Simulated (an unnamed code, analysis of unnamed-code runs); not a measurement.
## Can an added hole hop between F atoms in K2TiF6 (P-3m1)?

Question: does an added hole stay on the F atom where it is started in K2TiF6 (P-3m1), and if so, how high is the barrier for a hop to another F site nearby? Model: a cell of 54 host atoms.

Main program and level: unnamed code; plane-wave PAW DFT, PBEsol+U; relaxation of all atoms of a supercell at fixed charge in a uniform background; PAW set soft_1.

## 1. Starting point

The cell holds 54 atoms: 12 K, 6 Ti and 36 F. Its edges and angles: a = 9.893 Å, b = 9.893 Å, c = 9.275 Å, α = 90.0°, β = 90.0°, γ = 120.0°. It derives from K2TiF6 (space group P-3m1). Nearest the centre at fractional (0.588, 0.412, 0.500): F15 at 1.30 Å, F50 at 1.30 Å, Ti36 at 1.35 Å, F48 at 2.31 Å, F17 at 2.31 Å, K33 at 2.63 Å, K2 at 2.63 Å, F54 at 2.99 Å.

Hubbard terms: F p 7.0 eV. They were chosen, not fitted, to curb self-interaction in the shells named, the trial site's among them. The two sites are F15 and F50. The cell's shortest repeat is 9.3 Å.

## 2. The cell without the carrier

The neutral cell is relaxed first, from small random displacements, so that bond lengths and moments with the carrier can be set beside those of a relaxed cell without it.

File neutral.relax/input.yaml:

```yaml
crystal:
  lattice:
    - [8.56746881, 4.94643042, 0.0]
    - [-8.56746881, 4.94643042, 0.0]
    - [0.0, 0.0, 9.27479502]
  atoms:
    - { symbol: K, position: [0.0, 0.666667, 0.349795] }
    - { symbol: K, position: [0.333333, 0.333333, 0.349795] }
    - { symbol: K, position: [0.666667, 0.0, 0.349795] }
    - { symbol: K, position: [0.0, 0.333333, 0.150205] }
    - { symbol: K, position: [0.333333, 0.0, 0.150205] }
    - { symbol: K, position: [0.666667, 0.666667, 0.150205] }
    - { symbol: Ti, position: [0.0, 0.0, 0.0] }
    - { symbol: Ti, position: [0.333333, 0.666667, 0.0] }
    - { symbol: Ti, position: [0.666667, 0.333333, 0.0] }
    - { symbol: F, position: [0.157141, 0.0, 0.387373] }
    - { symbol: F, position: [0.490474, 0.666667, 0.387373] }
    - { symbol: F, position: [0.823808, 0.333333, 0.387373] }
    - { symbol: F, position: [0.0, 0.157141, 0.387373] }
    - { symbol: F, position: [0.333333, 0.823808, 0.387373] }
    - { symbol: F, position: [0.666667, 0.490474, 0.387373] }
    - { symbol: F, position: [0.176192, 0.509526, 0.387373] }
    - { symbol: F, position: [0.509526, 0.176192, 0.387373] }
    - { symbol: F, position: [0.842859, 0.842859, 0.387373] }
    - { symbol: F, position: [0.157141, 0.157141, 0.112627] }
    - { symbol: F, position: [0.490474, 0.823808, 0.112627] }
    - { symbol: F, position: [0.823808, 0.490474, 0.112627] }
    - { symbol: F, position: [0.176192, 0.666667, 0.112627] }
    - { symbol: F, position: [0.509526, 0.333333, 0.112627] }
    - { symbol: F, position: [0.842859, 0.0, 0.112627] }
    - { symbol: F, position: [0.0, 0.842859, 0.112627] }
    - { symbol: F, position: [0.333333, 0.509526, 0.112627] }
    - { symbol: F, position: [0.666667, 0.176192, 0.112627] }
    - { symbol: K, position: [0.0, 0.666667, 0.849795] }
    - { symbol: K, position: [0.333333, 0.333333, 0.849795] }
    - { symbol: K, position: [0.666667, 0.0, 0.849795] }
    - { symbol: K, position: [0.0, 0.333333, 0.650205] }
    - { symbol: K, position: [0.333333, 0.0, 0.650205] }
    - { symbol: K, position: [0.666667, 0.666667, 0.650205] }
    - { symbol: Ti, position: [0.0, 0.0, 0.5] }
    - { symbol: Ti, position: [0.333333, 0.666667, 0.5] }
    - { symbol: Ti, position: [0.666667, 0.333333, 0.5] }
    - { symbol: F, position: [0.157141, 0.0, 0.887373] }
    - { symbol: F, position: [0.490474, 0.666667, 0.887373] }
    - { symbol: F, position: [0.823808, 0.333333, 0.887373] }
    - { symbol: F, position: [0.0, 0.157141, 0.887373] }
    - { symbol: F, position: [0.333333, 0.823808, 0.887373] }
    - { symbol: F, position: [0.666667, 0.490474, 0.887373] }
    - { symbol: F, position: [0.176192, 0.509526, 0.887373] }
    - { symbol: F, position: [0.509526, 0.176192, 0.887373] }
    - { symbol: F, position: [0.842859, 0.842859, 0.887373] }
    - { symbol: F, position: [0.157141, 0.157141, 0.612627] }
    - { symbol: F, position: [0.490474, 0.823808, 0.612627] }
    - { symbol: F, position: [0.823808, 0.490474, 0.612627] }
    - { symbol: F, position: [0.176192, 0.666667, 0.612627] }
    - { symbol: F, position: [0.509526, 0.333333, 0.612627] }
    - { symbol: F, position: [0.842859, 0.0, 0.612627] }
    - { symbol: F, position: [0.0, 0.842859, 0.612627] }
    - { symbol: F, position: [0.333333, 0.509526, 0.612627] }
    - { symbol: F, position: [0.666667, 0.176192, 0.612627] }
basis:
  ecutwfc: 420
  xc_grid: 2
hamiltonian:
  xc: pbesol
  hubbard:
    sites: [{ species: F, l: p, u_eff: 7.0 }]
    projectors: ortho-atomic
  pseudopotentials: { kind: paw, paw: { folder: soft_1 }, xc_functional: pbe }
kpoints:
  mp_grid: { grid: [1, 1, 1] }
scf:
  occupations: { method: fermi_dirac, width: 0.01 }
  max_iter: 120
  lower_state_search: "off"
output:
  forces: true
relax:
  f_tol: 0.02
  max_steps: 70
  random_displacement: { amplitude: 0.04, seed: 552 }
checkpoint:
  write: "../neutral.relax.run"
  compress: false
  write_wavefunctions: true
  write_every: 100000
```

The run is started by

```console
$ dft run input.yaml --threads 4 --pin off --max-ram 9420MiB --backend cpu --events-out ev --progress --plain --runs-dir out
```

Numbers of over 12 decimals in the logs are rounded to 6 here.

What it wrote:

```text
[... repeated set-up lines and file paths are left out, and long positions are rounded to six places ...]
Engine: dft, aarch64-unknown-linux-gnu
Pseudopotentials: kind: paw
Pseudopotential: K, paw, valence charge 9, recommended cutoff 420 eV (normal), soft_1/K.paw
Pseudopotential: Ti, paw, valence charge 12, recommended cutoff 420 eV (normal), soft_1/Ti.paw
Pseudopotential: F, paw, valence charge 7, recommended cutoff 420 eV (normal), soft_1/F.paw
Functional definition: PBEsol
  exchange = pbesol_x
  correlation = pbesol_c
Crystal: 54 atoms, lattice volume = 786.102 Å³
Basis set: ecut = 420 eV, 15427 PW (Γ), exchange–correlation on 144×144×128 points (8 copies of the dense FFT grid, shifted against one another)
Bands: 270, of which v1, the nominal top of the filled ones, is band 216 counted from 1 (215 counted from 0)
Symmetry: 1 space group operations
k-points: 1
Non-local potential: K, projectors of the file, l = 0: 3, l = 1: 2, l = 2: 2
Non-local potential: Ti, projectors of the file, l = 0: 3, l = 1: 2, l = 2: 3, l = 3: 1
Non-local potential: F, projectors of the file, l = 0: 2, l = 1: 2, l = 2: 1
PAW form: soft (Blöchl's): semilocal exchange-correlation on the pseudo side does not see the compensation charge
PAW frozen core: K, regenerated for the run's functional, and the local potential with it (the file was generated under x = pbe(κ = 0.804, μ = 0.219515), c = pbe(β = 0.066725))
PAW frozen core: Ti, regenerated for the run's functional, and the local potential with it (the file was generated under x = pbe(κ = 0.804, μ = 0.219515), c = pbe(β = 0.066725))
[...]
atom  12  F      0.00076725    -0.00035102     0.00159893
  [... 2 atoms left out ...]
  atom  15  F      0.00013474     0.00073638     0.00067370
  [... 1 atom left out ...]
  atom  17  F      0.00037845     0.00021696     0.00074341
  [... 15 atoms left out ...]
  atom  33  K     -0.00048146    -0.00019534    -0.00030644
  [... 2 atoms left out ...]
  atom  36  Ti     0.00000514     0.00035350     0.00036204
  [... 11 atoms left out ...]
  atom  48  F     -0.00012561     0.00065196     0.00057799
  [... 1 atom left out ...]
  atom  50  F     -0.00074149    -0.00015920     0.00025362
  [... 3 atoms left out ...]
  atom  54  F      0.00016247     0.00013556     0.00112473
  max |Σ_I F_I| component: 3.47e-5 eV/Å
--- Band table (eV) ---
  k-point 0: bands = ["-55.6184", "-55.6144", "-55.6143", "-55.6120", [... 262 left out ...] "13.0566", "13.0572", "13.1495", "13.1496"]
Occupation matrices written to <dir>
--- Relaxed structure (4 steps of the walk, 4 accepted, 0 SCFs on fresh bases) ---
  F+E_penalty+E_count = -61885.27520564 eV   max|allowed force component| = 2.006e-3 eV/Å
  atoms:
    - { symbol: K, position: [-0.000305, 0.666511, 0.340892] }
    - { symbol: K, position: [0.332839, 0.333184, 0.340956] }
    [... 8 atoms left out ...]
    - { symbol: F, position: [0.489259, 0.665111, 0.386978] }
    - { symbol: F, position: [0.822427, 0.331681, 0.386459] }
    [... 2 atoms left out ...]
    - { symbol: F, position: [0.667748, 0.490875, 0.386688] }
    [... 1 atom left out ...]
    - { symbol: F, position: [0.508532, 0.177042, 0.386581] }
    [... 15 atoms left out ...]
    - { symbol: K, position: [0.666330, 0.666448, 0.657881] }
    [... 2 atoms left out ...]
    - { symbol: Ti, position: [0.666283, 0.333130, 0.498944] }
    [... 11 atoms left out ...]
    - { symbol: F, position: [0.824098, 0.489292, 0.611237] }
    [... 1 atom left out ...]
    - { symbol: F, position: [0.510166, 0.334634, 0.611390] }
    [... 3 atoms left out ...]
    - { symbol: F, position: [0.664803, 0.175341, 0.611123] }
[key lines of the parts left out:]
SCF converged after 8 iterations
Free energy (F): -61885.275206 eV
Fermi energy:    1.668080 eV
```

Elapsed: 26 s, on 4 threads of Arm Neoverse V1, shared host; peak memory 1 GiB.

The largest displacement from an ideal site is 0.079 Å.

## 3. The hole on the first site

The nearest neighbour or neighbours of the site start displaced and the site's starting moment is changed by the carrier's spin, since a carrier doesn't trap itself in the undistorted lattice.

File A.relax/input.yaml:

```yaml
crystal:
  lattice:
    - [8.56746881, 4.94643042, 0.0]
    - [-8.56746881, 4.94643042, 0.0]
    - [0.0, 0.0, 9.27479502]
  atoms:
    - { symbol: K, position: [-0.000305, 0.666511, 0.340892] }
    - { symbol: K, position: [0.332839, 0.333184, 0.340956] }
    - { symbol: K, position: [0.666395, -0.000219, 0.340845] }
    - { symbol: K, position: [-0.00044, 0.333178, 0.157714] }
    - { symbol: K, position: [0.333121, -7.0e-06, 0.157916] }
    - { symbol: K, position: [0.66623, 0.666353, 0.157818] }
    - { symbol: Ti, position: [-0.000373, -0.000233, -0.000403] }
    - { symbol: Ti, position: [0.33288, 0.666541, -0.000471] }
    - { symbol: Ti, position: [0.666237, 0.333114, -0.001008] }
    - { symbol: F, position: [0.155978, -0.00152, 0.387287] }
    - { symbol: F, position: [0.489259, 0.665111, 0.386978] }
    - { symbol: F, position: [0.822427, 0.331681, 0.386459] }
    - { symbol: F, position: [0.001183, 0.157562, 0.387325] }
    - { symbol: F, position: [0.334615, 0.824322, 0.387147] }
    - { symbol: F, position: [0.667748, 0.490875, 0.386688], spin: 1.0 }
    - { symbol: F, position: [0.175305, 0.510381, 0.387133] }
    - { symbol: F, position: [0.508532, 0.177042, 0.386581] }
    - { symbol: F, position: [0.842012, 0.843645, 0.387316] }
    - { symbol: F, position: [0.157238, 0.155996, 0.111968] }
    - { symbol: F, position: [0.490433, 0.822748, 0.111949] }
    - { symbol: F, position: [0.823845, 0.489467, 0.111258] }
    - { symbol: F, position: [0.176515, 0.667848, 0.11176] }
    - { symbol: F, position: [0.509884, 0.334408, 0.111248] }
    - { symbol: F, position: [0.843242, 0.001065, 0.111819] }
    - { symbol: F, position: [-0.001913, 0.842107, 0.112002] }
    - { symbol: F, position: [0.331326, 0.508787, 0.111834] }
    - { symbol: F, position: [0.664957, 0.17553, 0.111329] }
    - { symbol: K, position: [-0.000358, 0.666509, 0.840804] }
    - { symbol: K, position: [0.332878, 0.333245, 0.840946] }
    - { symbol: K, position: [0.666376, -0.000263, 0.84093] }
    - { symbol: K, position: [-0.000439, 0.333148, 0.657904] }
    - { symbol: K, position: [0.333071, -6.4e-05, 0.65807] }
    - { symbol: K, position: [0.66633, 0.666448, 0.657881] }
    - { symbol: Ti, position: [-0.000272, -0.000151, 0.499624] }
    - { symbol: Ti, position: [0.333096, 0.666574, 0.499408] }
    - { symbol: Ti, position: [0.666275, 0.312113, 0.513931] }
    - { symbol: F, position: [0.155917, -0.001654, 0.887351] }
    - { symbol: F, position: [0.489236, 0.665157, 0.887334] }
    - { symbol: F, position: [0.822522, 0.331763, 0.886646] }
    - { symbol: F, position: [0.0011, 0.15753, 0.887351] }
    - { symbol: F, position: [0.334387, 0.824238, 0.887202] }
    - { symbol: F, position: [0.667517, 0.490689, 0.886606] }
    - { symbol: F, position: [0.175318, 0.510349, 0.887047] }
    - { symbol: F, position: [0.508685, 0.176784, 0.886642] }
    - { symbol: F, position: [0.842088, 0.843552, 0.887127] }
    - { symbol: F, position: [0.157375, 0.156021, 0.612042] }
    - { symbol: F, position: [0.490844, 0.822657, 0.611807] }
    - { symbol: F, position: [0.824098, 0.489292, 0.611237] }
    - { symbol: F, position: [0.17696, 0.668095, 0.611825] }
    - { symbol: F, position: [0.510166, 0.334634, 0.61139] }
    - { symbol: F, position: [0.843561, 0.001344, 0.612026] }
    - { symbol: F, position: [-0.001724, 0.842118, 0.611888] }
    - { symbol: F, position: [0.331658, 0.50882, 0.611636] }
    - { symbol: F, position: [0.664803, 0.175341, 0.611123] }
total_charge: 1
basis:
  ecutwfc: 420
  xc_grid: 2
hamiltonian:
  xc: pbesol
  hubbard:
    sites: [{ species: F, l: p, u_eff: 7.0 }]
    projectors: ortho-atomic
  pseudopotentials: { kind: paw, paw: { folder: soft_1 }, xc_functional: pbe }
kpoints:
  mp_grid: { grid: [1, 1, 1] }
magnetization:
  spin_polarized: true
  initial_magnetization: 1
  spin_locking: { lock_magnetization: hard }
scf:
  occupations: { method: fermi_dirac, width: 0.01 }
  max_iter: 120
  lower_state_search: "off"
output:
  forces: true
relax:
  f_tol: 0.015
  max_steps: 70
  escape_saddle: false
checkpoint:
  write: "../A.relax.run"
  compress: false
  write_wavefunctions: true
  write_every: 100000
```

What it wrote:

```text
[...]
Crystal: 54 atoms, lattice volume = 786.102 Å³
Basis set: ecut = 420 eV, 15427 PW (Γ), exchange–correlation on 144×144×128 points (8 copies of the dense FFT grid, shifted against one another)
Bands: 270, of which v1, the nominal top of the filled ones, is band 216 counted from 1 (215 counted from 0)
Symmetry: 1 space group operations
[...]
k-points: 1
[...]
Starting moments: Σ|m| = 1 μB on 1 of 54 sites
[...]
SCF iter   1: F=—  HF=-61901.398002 eV  |F-HF|=—  |Δ(HF+E_count)|=         —  Δρ=5.22e-2 (↑4.83e-2 ↓5.22e-2)  dr2=7.56e1  dr2_m=5.71e-1  M=1.000 μB ∫|m|=1.218 μB  β_m=0.30  ethr=3.10e-3  ⟨swp⟩=5.0  Hψ=1832  notcnv=0  defer=46
[...]
spin=Collinear: Resta preconditioning applied to the charge; magnetization (m = ρ↑ − ρ↓) channel mixes plain (no charge-response kernel on spin).
SCF iter   2: F=—  HF=-61889.135933 eV  |F-HF|=—  |Δ(HF+E_count)|=    1.23e1  Δρ=2.66e-2 (↑2.20e-2 ↓2.66e-2)  dr2=2.61e1  dr2_m=4.07e-1  M=1.000 μB ∫|m|=1.130 μB  β_m=0.46  ethr=3.10e-3  ⟨swp⟩=2.5  Hψ=1031  notcnv=0  defer=72
[...]
SCF iter  15: F=-61884.321555 eV  HF=-61884.321555 eV  |F-HF|=9.23e-9  |Δ(HF+E_count)|=   7.29e-5  Δρ=9.56e-6 (↑5.46e-6 ↓9.56e-6)  dr2=1.67e-6  dr2_m=1.43e-7  M=1.000 μB ∫|m|=1.091 μB  ethr=1.10e-9  ⟨swp⟩=4.0  Hψ=1598  notcnv=0
SCF 1 converged in 15 iterations: F = -61884.321555 eV  dr2 = 1.67e-6
[...]
relax step   1: F+E_penalty+E_count = -61884.32155482 eV  Δ(F+E_penalty+E_count) = +0.000e0 eV  max|allowed force component| = 4.154e0 eV/Å  Δτ_max = 0.0000 Å  (15 SCF iters, dr2 threshold 5.63e-6 eV, accepted)
[...]
relax step   2: F+E_penalty+E_count = -61885.24182267 eV  Δ(F+E_penalty+E_count) = -9.203e-1 eV  max|allowed force component| = 1.940e0 eV/Å  Δτ_max = 0.1950 Å  (11 SCF iters, dr2 threshold 1.00e-4 eV, accepted)
relax step   3: F+E_penalty+E_count = -61885.53083370 eV  Δ(F+E_penalty+E_count) = -2.890e-1 eV  max|allowed force component| = 4.093e-1 eV/Å  Δτ_max = 0.1721 Å  (12 SCF iters, dr2 threshold 1.00e-4 eV, accepted)
relax step   4: F+E_penalty+E_count = -61885.59295120 eV  Δ(F+E_penalty+E_count) = -6.212e-2 eV  max|allowed force component| = 3.759e-1 eV/Å  Δτ_max = 0.1081 Å  (12 SCF iters, dr2 threshold 1.05e-5 eV, accepted)
relax step   5: F+E_penalty+E_count = -61885.60865352 eV  Δ(F+E_penalty+E_count) = -1.570e-2 eV  max|allowed force component| = 1.667e-1 eV/Å  Δτ_max = 0.0416 Å  (7 SCF iters, dr2 threshold 8.83e-6 eV, accepted)
relax step   6: F+E_penalty+E_count = -61885.61377819 eV  Δ(F+E_penalty+E_count) = -5.125e-3 eV  max|allowed force component| = 5.401e-2 eV/Å  Δτ_max = 0.0299 Å  (7 SCF iters, dr2 threshold 5.47e-6 eV, accepted)
relax step   7: F+E_penalty+E_count = -61885.61456827 eV  Δ(F+E_penalty+E_count) = -7.901e-4 eV  max|allowed force component| = 2.957e-2 eV/Å  Δτ_max = 0.0081 Å  (7 SCF iters, dr2 threshold 3.06e-7 eV, accepted)
relax step   8: F+E_penalty+E_count = -61885.61459343 eV  Δ(F+E_penalty+E_count) = -2.516e-5 eV  max|allowed force component| = 3.090e-2 eV/Å  Δτ_max = 0.0190 Å  (12 SCF iters, accepted)
relax step   9: F+E_penalty+E_count = -61885.61489519 eV  Δ(F+E_penalty+E_count) = -3.018e-4 eV  max|allowed force component| = 6.977e-3 eV/Å  Δτ_max = 0.0063 Å  (9 SCF iters, dr2 threshold 2.86e-7 eV, accepted)
iter 1 solved again at ethr=6.40e-12 eV; its pass at ethr=3.10e-3 eV (dr2=2.76e-8 eV) is discarded
[...]
SCF iter   4: F=-61885.614896 eV  HF=-61885.614896 eV  |F-HF|=3.12e-8  |Δ(HF+E_count)|=   5.99e-7  Δρ=1.48e-6 (↑1.37e-6 ↓1.48e-6)  dr2=3.94e-8  dr2_m=6.77e-10  M=1.000 μB ∫|m|=1.068 μB  ethr=3.43e-12  ⟨swp⟩=1.0  Hψ=1610  notcnv=0
SCF 10 converged in 4 iterations: F = -61885.614896 eV  dr2 = 3.94e-8
relax step  10: F+E_penalty+E_count = -61885.61489583 eV  Δ(F+E_penalty+E_count) = -6.377e-7 eV  max|allowed force component| = 7.086e-3 eV/Å  Δτ_max = 0.0000 Å  (4 SCF iters, accepted)
NSCF: frozen V_eff on 1 k-points
[...]
SCF converged after 4 iterations
Magnetization: 1.0000 μB (216.0000 up, 215.0000 down)
Absolute magnetization: 1.0697 μB (∫|ρ↑−ρ↓|, with the PAW one-centre terms)
[...]
Per-site moments (μB) at R_I (Å): [(-0.000158196, 1.093308), (-0.000142943, 1.094791), (3.3330531715151235e-6, 1.096150), [... 51 left out ...]
Free energy (F): -61885.614896 eV
[...]
Internal energy: -61885.614896 eV  (E = F + TS)
E sigma→0 (E₀):  -61885.614896 eV
Fermi energy:    0.751808 (↑ 1.561993, ↓ 0.748487) eV
[...]
--- Forces (eV/Å), atoms counted from 1 ---
  atom   1  K     -0.00004997    -0.00099574    -0.00082862
  atom   2  K      0.00179592     0.00039901    -0.00112480
  [... 8 atoms left out ...]
  atom  11  F     -0.00087107    -0.00130891     0.00048288
  atom  12  F      0.00140583     0.00075292    -0.00106000
  [... 2 atoms left out ...]
  atom  15  F     -0.00186423     0.00109664     0.00050362
  [... 1 atom left out ...]
  atom  17  F     -0.00083424    -0.00050395    -0.00105519
  [... 15 atoms left out ...]
  atom  33  K      0.00247167    -0.00111557     0.00173979
  [... 2 atoms left out ...]
  atom  36  Ti     0.00014508    -0.00044774    -0.00060107
  [... 11 atoms left out ...]
  atom  48  F     -0.00107455     0.00167007    -0.00093523
  [... 1 atom left out ...]
  atom  50  F     -0.00174039    -0.00014627     0.00027611
  [... 3 atoms left out ...]
  atom  54  F      0.00329863    -0.00260607     0.00197330
  max |Σ_I F_I| component: 7.49e-5 eV/Å
--- Band table (eV) ---
[...]
Occupation matrices written to <dir>
--- Relaxed structure (10 steps of the walk, 10 accepted, 0 SCFs on fresh bases) ---
  F+E_penalty+E_count = -61885.61489583 eV   max|allowed force component| = 7.086e-3 eV/Å
  atoms:
    - { symbol: K, position: [0.016692, 0.676370, 0.340545] }
    - { symbol: K, position: [0.316997, 0.326581, 0.340504] }
    [... 8 atoms left out ...]
    - { symbol: F, position: [0.491772, 0.656764, 0.391629] }
    - { symbol: F, position: [0.814514, 0.325151, 0.395107] }
    [... 2 atoms left out ...]
    - { symbol: F, position: [0.668552, 0.503806, 0.343909] }
    [... 1 atom left out ...]
    - { symbol: F, position: [0.515138, 0.179467, 0.394709] }
    [... 15 atoms left out ...]
    - { symbol: K, position: [0.666640, 0.677983, 0.668504] }
    [... 2 atoms left out ...]
    - { symbol: Ti, position: [0.665666, 0.311426, 0.521138] }
    [... 11 atoms left out ...]
    - { symbol: F, position: [0.815356, 0.501888, 0.590741] }
    [... 1 atom left out ...]
    - { symbol: F, position: [0.519883, 0.357982, 0.590486] }
    [... 3 atoms left out ...]
    - { symbol: F, position: [0.662893, 0.168186, 0.638196] }
```

The job ended after 2.4 min (4 threads; peak memory 1.5 GiB).

Step by step:

```
step  energy less that of the first step (eV)  largest force component (eV/Å)
   1                                   0.0000                          4.1541
   2                                  -0.9203                          1.9399
   3                                  -1.2093                          0.4093
   4                                  -1.2714                          0.3759
   5                                  -1.2871                          0.1667
   6                                  -1.2922                          0.0540
   7                                  -1.2930                          0.0296
   8                                  -1.2930                          0.0309
   9                                  -1.2933                          0.0070
  10                                  -1.2933                          0.0071
```

The atoms that moved most (Å):

```
atom      dx      dy      dz  length
 F15  -0.104   0.068  -0.397   0.416
  K6  -0.117   0.068  -0.342   0.368
 F50  -0.117   0.164  -0.194   0.279
 F48  -0.183   0.019  -0.190   0.264
 F54   0.045  -0.045   0.251   0.259
 K32   0.015  -0.189   0.062   0.200
 K31   0.166   0.080   0.061   0.194
  K3   0.135  -0.078  -0.075   0.173
```

The moves above count from the input, in which the site's nearest neighbours were already displaced; the distances below compare with the cell without the carrier.

Distances from F15 without and with the hole:

```
atom  without (Å)  with (Å)
Ti36         1.87      2.50
 F50         2.60      2.71
 F48         2.60      2.72
 F21         2.99      2.61
 F23         2.99      2.61
```

The largest changes of the moments are 0.94 μB on F15, 0.01 μB on F21 and 0.01 μB on F23. The largest part sits on the chosen site.

(Part 1 of 2 ends here.)

[Logs are printed without paths, hosts, clocks, repeated set-up lines and the standing remarks that a program may print on its own settings, such as how far it seeks lower states.]

[Hosts, paths, dates, database ids (printed as entryN), source tags and the programs' standing remarks are cut or masked in the printed files.]
